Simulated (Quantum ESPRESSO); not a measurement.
# BN under biaxial strain, [001] free, part 2 of 3

How do the gap, the valleys and the masses of BN change in a film strained to its substrate, grown along [001]? The cell was relaxed beforehand at this level; its volume lies 1.5 % under that of the starting entry.

Quantum ESPRESSO 7.5; DFT PBEsol, scalar-relativistic, plane waves, GBRV ultrasoft pseudopotentials.

So far, gap (eV): step 4 (band edges, strain +0 %) 4.29; step 6 (strain -0.005) 4.23; step 8 (strain 0.005) 4.15.

### Step 9. Cell, strain -1 %

The input, scf.in:

```
&CONTROL
  calculation = 'scf'
  prefix      = 'x'
  outdir      = './tmp'
  pseudo_dir  = './pseudo'
  tprnfor     = .true.
  tstress     = .true.
/
&SYSTEM
  ibrav       = 0
  nat         = 2
  ntyp        = 2
  ecutwfc     = 45.0
  ecutrho     = 270.0
  occupations = 'smearing'
  smearing    = 'gaussian'
  degauss     = 0.001
/
&ELECTRONS
  conv_thr         = 1.0d-10
  mixing_beta      = 0.7
  electron_maxstep = 100
/
ATOMIC_SPECIES
 B      10.8100  B.upf
 N      14.0070  N.upf
CELL_PARAMETERS angstrom
     0.000000000    1.785643804    1.811988472
     1.785643804    0.000000000    1.811988472
     1.785643804    1.785643804    0.000000000
ATOMIC_POSITIONS crystal
 B      0.000000000   0.000000000   0.000000000
 N      0.250000000   0.250000000   0.250000000
K_POINTS automatic
 8 8 8 0 0 0
```

On the command line:

```
$ OMP_NUM_THREADS=1 mpirun -n 3 pw.x -nk 3 -in scf.in > scf.out
```

What it wrote:

```text
[banner, memory and clock lines left out]
Program PWSCF v.7.5

     Message from routine setup:
     using ibrav=0 with symmetry is DISCOURAGED, use correct ibrav instead

     G-vector sticks info

     bravais-lattice index     =            0
     lattice parameter (alat)  =       4.8074  a.u.
     unit-cell volume          =      77.9779 (a.u.)^3
     number of atoms/cell      =            2
     number of atomic types    =            2
[...]
Total force =     0.000000     Total SCF correction =     0.000000

     Computing stress (Cartesian axis) and pressure

          total   stress  (Ry/bohr**3)                   (kbar)     P=       61.67
   0.00062892   0.00000000  -0.00000000           92.52        0.00       -0.00
   0.00000000   0.00062892  -0.00000000            0.00       92.52       -0.00
  -0.00000000  -0.00000000  -0.00000015           -0.00       -0.00       -0.02

     XML data file, charge density, pseudopotentials, collected wavefunctions
[key lines of the parts left out:]
!    total energy              =     -26.64759628 Ry
the Fermi energy is    15.3063 ev
convergence has been achieved in   8 iterations
```

It took 4 s on 3 MPI ranks of Intel Xeon at 2.80GHz (Skylake/Cascade Lake), shared host; peak memory 0.19 GiB; 10 s of CPU time.

With a free strain of +0.46 %, built into this cell, the stress on the free axis is gone.

### Step 10. Band edges, strain -1 %

The input, bands.in:

```
&CONTROL
  verbosity = 'high'
  calculation = 'bands'
  prefix      = 'x'
  outdir      = './tmp'
  pseudo_dir  = './pseudo'
/
&SYSTEM
  nbnd = 12
  ibrav       = 0
  nat         = 2
  ntyp        = 2
  ecutwfc     = 45.0
  ecutrho     = 270.0
  occupations = 'smearing'
  smearing    = 'gaussian'
  degauss     = 0.001
/
&ELECTRONS
  diago_full_acc = .true.
  diago_thr_init = 1.0d-9
  conv_thr         = 1.0d-10
  mixing_beta      = 0.7
  electron_maxstep = 100
/
ATOMIC_SPECIES
 B      10.8100  B.upf
 N      14.0070  N.upf
CELL_PARAMETERS angstrom
     0.000000000    1.785643804    1.811988472
     1.785643804    0.000000000    1.811988472
     1.785643804    1.785643804    0.000000000
ATOMIC_POSITIONS crystal
 B      0.000000000   0.000000000   0.000000000
 N      0.250000000   0.250000000   0.250000000
K_POINTS crystal
 318
   0.000000000  0.500000000  0.500000000 1
   0.000000000  0.511367762  0.511367762 1
   0.011367762  0.500000000  0.511367762 1
   0.011535477  0.511535477  0.500000000 1
   0.008038221  0.508038221  0.516076443 1
  -0.008038221  0.508038221  0.500000000 1
   0.008156814  0.516195035  0.508038221 1
  -0.008156814  0.499881407  0.508038221 1
      [... 310 more points cut here ...]
```

On the command line:

```
$ OMP_NUM_THREADS=1 mpirun -n 3 pw.x -nk 3 -in bands.in > bands.out
```

What it wrote:

```text
[banner, memory and clock lines left out]
Program PWSCF v.7.5

     Atomic positions and unit cell read from directory:
     ./tmp/x.save/

     Message from routine setup:
     using ibrav=0 with symmetry is DISCOURAGED, use correct ibrav instead

     G-vector sticks info

     bravais-lattice index     =            0
     lattice parameter (alat)  =       4.8074  a.u.
     unit-cell volume          =      77.9779 (a.u.)^3
     number of atoms/cell      =            2
     number of atomic types    =            2
     number of electrons       =         8.00
[...]
32.5877  39.1247  45.0692  45.4800

          k = 0.7123 0.0162 0.0000 (   392 PWs)   bands (ev):

    -3.1712   2.4474   6.3540   6.3608  15.7260  20.5958  29.6048  29.8311
    32.5876  39.1090  45.0463  45.4160

          k = 0.7123-0.0000 0.0162 (   392 PWs)   bands (ev):

    -3.1711   2.4474   6.3566   6.3587  15.7258  20.5956  29.5902  29.8413
    32.5874  39.1098  45.0119  45.4601

     [... levels at further points cut ...]
          k = 0.0651 0.0277-0.0187 (   397 PWs)   bands (ev):

    -8.9271  11.0663  11.2482  11.4422  20.2645  20.5402  20.7102  22.4079
    36.1095  37.4756  38.4695  39.7458

     XML data file, pseudopotentials, collected wavefunctions
```

Run time: 10 s. Hardware: 3 MPI ranks; peak memory 0.19 GiB.

Principal masses from central differences at 0.008 and 0.03 1/Å; none where several bands meet, where no mass tensor could be fitted or where the gap at the point is too small for a parabola; 0.04 and 0.08 1/Å away from Γ, extrapolated to zero step, since the plane-wave count jumps with k; further search points (duplicates, points on the flank of a listed extremum, points without a mass tensor) are left out. Band extrema:

| band | point | k1 | k2 | k3 | valleys in the zone | degeneracy | E - E_VBM (eV) | direct gap there (eV) | m1 (m_e) | m2 (m_e) | m3 (m_e) | DOS mass of one valley (m_e) | conductivity mass (m_e) | non-parabolicity (1/eV) |
| --- | --- | --- | --- | --- | --- | --- | --- | --- | --- | --- | --- | --- | --- | --- |
| conduction | (0,0.5,0.5) | 0 | 0.5 | 0.5 | 2 | 1 | 4.172 | 9.336 | 0.292 | 0.296 | 0.871 | 0.422 | 0.377 | - |
| conduction | (0.5,0.5,0) | 0.5 | 0.5 | 0 | 1 | 1 | 4.433 | 9.396 | 0.291 | 0.291 | 0.905 | 0.425 | 0.376 | - |
| valence | Γ | 0 | 0 | 0 | 1 | 2 | 0 | 8.79 | - | - | - | - | - | - |

The gap is 4.172 eV, -119 meV against the first member of the series.

### Step 11. Cell, strain +1 %

Changes to scf.in since step 9:

```diff
@@ -27,5 +27,5 @@
 CELL_PARAMETERS angstrom
-     0.000000000    1.785643804    1.811988472
-     1.785643804    0.000000000    1.811988472
-     1.785643804    1.785643804    0.000000000
+     0.000000000    1.821717416    1.795372748
+     1.821717416    0.000000000    1.795372748
+     1.821717416    1.821717416    0.000000000
 ATOMIC_POSITIONS crystal
```

On the command line:

```
$ OMP_NUM_THREADS=1 mpirun -n 3 pw.x -nk 3 -in scf.in > scf.out
```

What it wrote:

```text
[banner, memory and clock lines left out]
Program PWSCF v.7.5

     Message from routine setup:
     using ibrav=0 with symmetry is DISCOURAGED, use correct ibrav instead

     G-vector sticks info

     bravais-lattice index     =            0
     lattice parameter (alat)  =       4.8334  a.u.
     unit-cell volume          =      80.4161 (a.u.)^3
     number of atoms/cell      =            2
     number of atomic types    =            2
[...]
Total force =     0.000000     Total SCF correction =     0.000000

     Computing stress (Cartesian axis) and pressure

          total   stress  (Ry/bohr**3)                   (kbar)     P=      -57.08
  -0.00058245  -0.00000000   0.00000000          -85.68       -0.00        0.00
  -0.00000000  -0.00058245   0.00000000           -0.00      -85.68        0.00
  -0.00000000  -0.00000000   0.00000082           -0.00       -0.00        0.12

     XML data file, charge density, pseudopotentials, collected wavefunctions
[key lines of the parts left out:]
!    total energy              =     -26.64763881 Ry
the Fermi energy is    14.6274 ev
convergence has been achieved in   8 iterations
```

Elapsed: 3.6 s, on 3 MPI ranks; peak memory 0.19 GiB; 10 s of CPU time.

With a free strain of -0.46 %, built into this cell, the stress on the free axis is gone.

### Step 12. Band edges, strain +1 %

The input, bands.in:

```
&CONTROL
  verbosity = 'high'
  calculation = 'bands'
  prefix      = 'x'
  outdir      = './tmp'
  pseudo_dir  = './pseudo'
/
&SYSTEM
  nbnd = 12
  ibrav       = 0
  nat         = 2
  ntyp        = 2
  ecutwfc     = 45.0
  ecutrho     = 270.0
  occupations = 'smearing'
  smearing    = 'gaussian'
  degauss     = 0.001
/
&ELECTRONS
  diago_full_acc = .true.
  diago_thr_init = 1.0d-9
  conv_thr         = 1.0d-10
  mixing_beta      = 0.7
  electron_maxstep = 100
/
ATOMIC_SPECIES
 B      10.8100  B.upf
 N      14.0070  N.upf
CELL_PARAMETERS angstrom
     0.000000000    1.821717416    1.795372748
     1.821717416    0.000000000    1.795372748
     1.821717416    1.821717416    0.000000000
ATOMIC_POSITIONS crystal
 B      0.000000000   0.000000000   0.000000000
 N      0.250000000   0.250000000   0.250000000
K_POINTS crystal
 265
   0.000000000  0.500000000  0.500000000 1
   0.000000000  0.511597413  0.511597413 1
   0.011597413  0.500000000  0.511597413 1
   0.011429698  0.511429698  0.500000000 1
   0.008200610  0.508200610  0.516401219 1
  -0.008200610  0.508200610  0.500000000 1
   0.008082017  0.516282626  0.508200610 1
  -0.008082017  0.500118593  0.508200610 1
      [... 257 more points cut here ...]
```

On the command line:

```
$ OMP_NUM_THREADS=1 mpirun -n 3 pw.x -nk 3 -in bands.in > bands.out
```

What it wrote:

```text
[banner, memory and clock lines left out]
Program PWSCF v.7.5

     Atomic positions and unit cell read from directory:
     ./tmp/x.save/

     Message from routine setup:
     using ibrav=0 with symmetry is DISCOURAGED, use correct ibrav instead

     G-vector sticks info

     bravais-lattice index     =            0
     lattice parameter (alat)  =       4.8334  a.u.
     unit-cell volume          =      80.4161 (a.u.)^3
     number of atoms/cell      =            2
     number of atomic types    =            2
     number of electrons       =         8.00
[...]
31.3598  37.9096  44.1775  44.5660

          k = 0.7020 0.0163 0.0000 (   412 PWs)   bands (ev):

    -3.6183   2.0104   6.1462   6.1478  15.3668  20.1581  28.6060  28.8412
    31.3604  37.8956  44.1207  44.5453

          k = 0.7020 0.0000 0.0163 (   412 PWs)   bands (ev):

    -3.6184   2.0104   6.1434   6.1501  15.3671  20.1583  28.6200  28.8315
    31.3605  37.8948  44.1544  44.5034

     [... levels at further points cut ...]
          k = 0.0160-0.0188-0.0181 (   411 PWs)   bands (ev):

    -9.1438  10.8687  10.9214  11.0452  19.6702  19.7722  19.7814  21.1911
    35.3077  37.5871  38.1132  38.9733

     XML data file, pseudopotentials, collected wavefunctions
```

Wall time 8.7 s (3 MPI ranks); peak memory 0.19 GiB; 25 s of CPU time.

Principal masses from central differences at 0.008 and 0.03 1/Å; none where several bands meet, where no mass tensor could be fitted or where the gap at the point is too small for a parabola; 0.04 and 0.08 1/Å away from Γ, extrapolated to zero step, since the plane-wave count jumps with k; further search points (duplicates, points on the flank of a listed extremum, points without a mass tensor) are left out. Band extrema:

| band | point | k1 | k2 | k3 | valleys in the zone | degeneracy | E - E_VBM (eV) | direct gap there (eV) | m1 (m_e) | m2 (m_e) | m3 (m_e) | DOS mass of one valley (m_e) | conductivity mass (m_e) | non-parabolicity (1/eV) |
| --- | --- | --- | --- | --- | --- | --- | --- | --- | --- | --- | --- | --- | --- | --- |
| conduction | (0,0.5,0.5) | 0 | 0.5 | 0.5 | 2 | 1 | 4.267 | 9.188 | 0.292 | 0.296 | 0.909 | 0.428 | 0.38 | - |
| conduction | (0.5,0.5,0) | 0.5 | 0.5 | 0 | 1 | 1 | 4.018 | 9.138 | 0.297 | 0.297 | 0.871 | 0.425 | 0.381 | - |
| valence | Γ | 0 | 0 | 0 | 1 | 1 | 0 | 8.569 | 0.511 | 0.516 | 0.516 | 0.514 | 0.514 | - |

The gap is 4.018 eV, -274 meV against the first member of the series.

### Step 13. Cell, strain -1.5 %

Changes to scf.in since step 11:

```diff
@@ -27,5 +27,5 @@
 CELL_PARAMETERS angstrom
-     0.000000000    1.821717416    1.795372748
-     1.821717416    0.000000000    1.795372748
-     1.821717416    1.821717416    0.000000000
+     0.000000000    1.776625401    1.816076119
+     1.776625401    0.000000000    1.816076119
+     1.776625401    1.776625401    0.000000000
 ATOMIC_POSITIONS crystal
```

On the command line:

```
$ OMP_NUM_THREADS=1 mpirun -n 3 pw.x -nk 3 -in scf.in > scf.out
```

What it wrote:

```text
[banner, memory and clock lines left out]
Program PWSCF v.7.5

     Message from routine setup:
     using ibrav=0 with symmetry is DISCOURAGED, use correct ibrav instead

     G-vector sticks info

     bravais-lattice index     =            0
     lattice parameter (alat)  =       4.8010  a.u.
     unit-cell volume          =      77.3664 (a.u.)^3
     number of atoms/cell      =            2
     number of atomic types    =            2
[...]
Total force =     0.000000     Total SCF correction =     0.000000

     Computing stress (Cartesian axis) and pressure

          total   stress  (Ry/bohr**3)                   (kbar)     P=       94.18
   0.00096029  -0.00000000   0.00000000          141.26       -0.00        0.00
  -0.00000000   0.00096029   0.00000000           -0.00      141.26        0.00
   0.00000000   0.00000000   0.00000015            0.00        0.00        0.02

     XML data file, charge density, pseudopotentials, collected wavefunctions
[key lines of the parts left out:]
!    total energy              =     -26.64696741 Ry
the Fermi energy is    15.5131 ev
convergence has been achieved in   8 iterations
```

Elapsed: 3.5 s, on 3 MPI ranks; peak memory 0.19 GiB.

With a free strain of +0.69 %, built into this cell, the stress on the free axis is gone.

### Step 14. Band edges, strain -1.5 %

The input, bands.in:

```
&CONTROL
  verbosity = 'high'
  calculation = 'bands'
  prefix      = 'x'
  outdir      = './tmp'
  pseudo_dir  = './pseudo'
/
&SYSTEM
  nbnd = 12
  ibrav       = 0
  nat         = 2
  ntyp        = 2
  ecutwfc     = 45.0
  ecutrho     = 270.0
  occupations = 'smearing'
  smearing    = 'gaussian'
  degauss     = 0.001
/
&ELECTRONS
  diago_full_acc = .true.
  diago_thr_init = 1.0d-9
  conv_thr         = 1.0d-10
  mixing_beta      = 0.7
  electron_maxstep = 100
/
ATOMIC_SPECIES
 B      10.8100  B.upf
 N      14.0070  N.upf
CELL_PARAMETERS angstrom
     0.000000000    1.776625401    1.816076119
     1.776625401    0.000000000    1.816076119
     1.776625401    1.776625401    0.000000000
ATOMIC_POSITIONS crystal
 B      0.000000000   0.000000000   0.000000000
 N      0.250000000   0.250000000   0.250000000
K_POINTS crystal
 318
   0.000000000  0.500000000  0.500000000 1
   0.000000000  0.511310349  0.511310349 1
   0.011310349  0.500000000  0.511310349 1
   0.011561500  0.511561500  0.500000000 1
   0.007997624  0.507997624  0.515995248 1
  -0.007997624  0.507997624  0.500000000 1
   0.008175215  0.516172839  0.507997624 1
  -0.008175215  0.499822409  0.507997624 1
      [... 310 more points cut here ...]
```

On the command line:

```
$ OMP_NUM_THREADS=1 mpirun -n 3 pw.x -nk 3 -in bands.in > bands.out
```

What it wrote:

```text
[banner, memory and clock lines left out]
Program PWSCF v.7.5

     Atomic positions and unit cell read from directory:
     ./tmp/x.save/

     Message from routine setup:
     using ibrav=0 with symmetry is DISCOURAGED, use correct ibrav instead

     G-vector sticks info

     bravais-lattice index     =            0
     lattice parameter (alat)  =       4.8010  a.u.
     unit-cell volume          =      77.3664 (a.u.)^3
     number of atoms/cell      =            2
     number of atomic types    =            2
     number of electrons       =         8.00
[...]
32.9014  39.4159  45.2074  45.8302

          k = 0.7150 0.0162-0.0000 (   392 PWs)   bands (ev):

    -3.0530   2.5615   6.4102   6.4193  15.8212  20.7122  29.7895  30.1398
    32.9012  39.3999  45.1839  45.7642

          k = 0.7150 0.0000 0.0162 (   392 PWs)   bands (ev):

    -3.0529   2.5615   6.4130   6.4173  15.8208  20.7119  29.7737  30.1488
    32.9009  39.4012  45.1519  45.8114

     [... levels at further points cut ...]
          k = 0.0654 0.0280-0.0187 (   391 PWs)   bands (ev):

    -8.8877  11.1682  11.3712  11.5977  20.4166  20.6857  20.9283  22.6634
    36.3908  37.7543  38.5910  39.8741

     XML data file, pseudopotentials, collected wavefunctions
```

Wall time 9.6 s (3 MPI ranks); peak memory 0.19 GiB; 27 s of CPU time.

Principal masses from central differences at 0.008 and 0.03 1/Å; none where several bands meet, where no mass tensor could be fitted or where the gap at the point is too small for a parabola; 0.04 and 0.08 1/Å away from Γ, extrapolated to zero step, since the plane-wave count jumps with k; further search points (duplicates, points on the flank of a listed extremum, points without a mass tensor) are left out. Band extrema:

| band | point | k1 | k2 | k3 | valleys in the zone | degeneracy | E - E_VBM (eV) | direct gap there (eV) | m1 (m_e) | m2 (m_e) | m3 (m_e) | DOS mass of one valley (m_e) | conductivity mass (m_e) | non-parabolicity (1/eV) |
| --- | --- | --- | --- | --- | --- | --- | --- | --- | --- | --- | --- | --- | --- | --- |
| conduction | (0,0.5,0.5) | 0 | 0.5 | 0.5 | 2 | 1 | 4.111 | 9.373 | 0.291 | 0.297 | 0.861 | 0.421 | 0.377 | - |
| conduction | (0.5,0.5,0) | 0.5 | 0.5 | 0 | 1 | 1 | 4.506 | 9.465 | 0.29 | 0.29 | 0.914 | 0.425 | 0.376 | - |
| valence | Γ | 0 | 0 | 0 | 1 | 2 | 0 | 8.786 | - | - | - | - | - | - |

The gap is 4.111 eV, -180 meV against the first member of the series.

### Step 15. Cell, strain +1.5 %

Changes to scf.in since step 13:

```diff
@@ -27,5 +27,5 @@
 CELL_PARAMETERS angstrom
-     0.000000000    1.776625401    1.816076119
-     1.776625401    0.000000000    1.816076119
-     1.776625401    1.776625401    0.000000000
+     0.000000000    1.830735819    1.791207388
+     1.830735819    0.000000000    1.791207388
+     1.830735819    1.830735819    0.000000000
 ATOMIC_POSITIONS crystal
```

On the command line:

```
$ OMP_NUM_THREADS=1 mpirun -n 3 pw.x -nk 3 -in scf.in > scf.out
```

What it wrote:

```text
[banner, memory and clock lines left out]
Program PWSCF v.7.5

     Message from routine setup:
     using ibrav=0 with symmetry is DISCOURAGED, use correct ibrav instead

     G-vector sticks info

     bravais-lattice index     =            0
     lattice parameter (alat)  =       4.8401  a.u.
     unit-cell volume          =      81.0259 (a.u.)^3
     number of atoms/cell      =            2
     number of atomic types    =            2
[...]
Total force =     0.000000     Total SCF correction =     0.000000

     Computing stress (Cartesian axis) and pressure

          total   stress  (Ry/bohr**3)                   (kbar)     P=      -84.25
  -0.00085902  -0.00000000   0.00000000         -126.37       -0.00        0.00
  -0.00000000  -0.00085902   0.00000000           -0.00     -126.37        0.00
   0.00000000  -0.00000000  -0.00000015            0.00       -0.00       -0.02

     XML data file, charge density, pseudopotentials, collected wavefunctions
[key lines of the parts left out:]
!    total energy              =     -26.64706819 Ry
the Fermi energy is    14.4913 ev
convergence has been achieved in   8 iterations
```

Elapsed: 4.2 s, on 3 MPI ranks; peak memory 0.19 GiB.

With a free strain of -0.69 %, built into this cell, the stress on the free axis is gone.

(Continued in part 3 of 3.)

[Launcher and loader lines and one remark on files are left out of these logs.]

[Logs are printed without paths, hosts, clocks, repeated set-up lines and the standing remarks that a program may print on its own settings, such as how far it seeks lower states.]

[Hosts, paths, dates, database ids (printed as entryN), source tags and the programs' standing remarks are cut or masked in the printed files.]
